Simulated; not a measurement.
In doubt: one-shot GW on d or f shells is unsure (in some of the runs), so the values of those runs are not to be relied on.

System: Rb2CoAgF6 (Fm-3m).

```
Rb Co Ag F
1.0
     0.00000    4.30182    4.30182
     4.30182    0.00000    4.30182
     4.30182    4.30182    0.00000
Rb Co Ag F
2 1 1 6
Direct
  0.25000 0.25000 0.25000
  0.75000 0.75000 0.75000
  0.00000 0.00000 0.00000
  0.50000 0.50000 0.50000
  0.22035 0.22035 0.77965
  0.22035 0.77965 0.77965
  0.77965 0.77965 0.22035
  0.22035 0.77965 0.22035
  0.77965 0.22035 0.77965
  0.77965 0.22035 0.22035
```

The cell and positions are those that the Materials Project relaxed with its own functionals (PBE, PBE+U or r2SCAN), kept fixed. In the band run's own cell and settings the largest force is 0.11 eV/Å.

Gaps computed with an electronic-structure code without a self-energy: LDA 0.58 eV, PBEsol 0.74 eV, PBE 0.93 eV, PBE+SOC 0.86 eV and PBE0 4.39 eV.

Estimate the G0W0@PBE gap with 4×4×4 mesh, 873 empty bands, screening to 180 eV, PAW set soft_1 files.

About 2.56 eV: on its mesh the run moves the gap from 0.93 eV by +1.63 eV. Among the scalar-relativistic levels given, PBE is nearest (−1.63 eV). Spin-orbit coupling is not in that value; its −0.07 eV at the PBE level would bring it to about 2.49 eV. Bands and cutoff are finite, so the gap is not at the basis limit. The miss can reach some tenths of an eV and take either sign; the mesh is an error of its own. The runs have no spin polarisation. For a closed low-spin shell that is the natural state; where a d or f shell is open it is a constraint, and the gap is then not the crystal's own. A d shell, filled or nearly so, lies near the gap. One-shot GW converges very slowly in bands there, not always from below, and on a semilocal start the gap tends to come out low; starts rich in exact exchange can overshoot instead. With d states at the gap, one-shot GW leans hard on its start. The many-body steps are scalar-relativistic: spin-orbit coupling is not in them. The program marks a band-edge row as in doubt, so the gap is less sure than its digits.

Measured cost of this study's runs, whether or not they are used above (Rb2CoAgF6, 10 atoms, cutoff 420 eV), all on 1 × NVIDIA H100 80GB HBM3 (shared by up to 6 runs) with 2 threads of AMD EPYC 7R13 (Zen 3), shared host:

| run | level | k-mesh | empty bands | screening cutoff | frequencies | wall time |
| --- | --- | --- | --- | --- | --- | --- |
| SCF and bands | PBE | 6×6×6 | – | – | – | 11 s |
| G0W0 | PBE | 4×4×4 | 873 | 180 eV | contour deformation | 49 s |
| SCF and bands | PBE, spin-orbit | 6×6×6 | – | – | – | 18 s |
| SCF and bands | PBE0 | 4×4×4 | – | – | – | 47 s |
| SCF and bands | LDA | 6×6×6 | – | – | – | 15 s |
| SCF and bands | PBEsol | 6×6×6 | – | – | – | 10 s |

[Paths, hosts, dates, memory and timing lines, banners, echoed tables and standing remarks are left out of the program output.]

[Logs are printed without paths, hosts, clocks, repeated set-up lines and the standing remarks that a program may print on its own settings, such as how far it seeks lower states.]

[Runs of the session that timed out or met a known fault of the program may be left out.]

[Cells called generated may have been cut or substituted from an entry of the Crystallography Open Database or the Materials Project.]

[Hosts, paths, dates, database ids (printed as entryN), source tags and the programs' standing remarks are cut or masked in the printed files.]
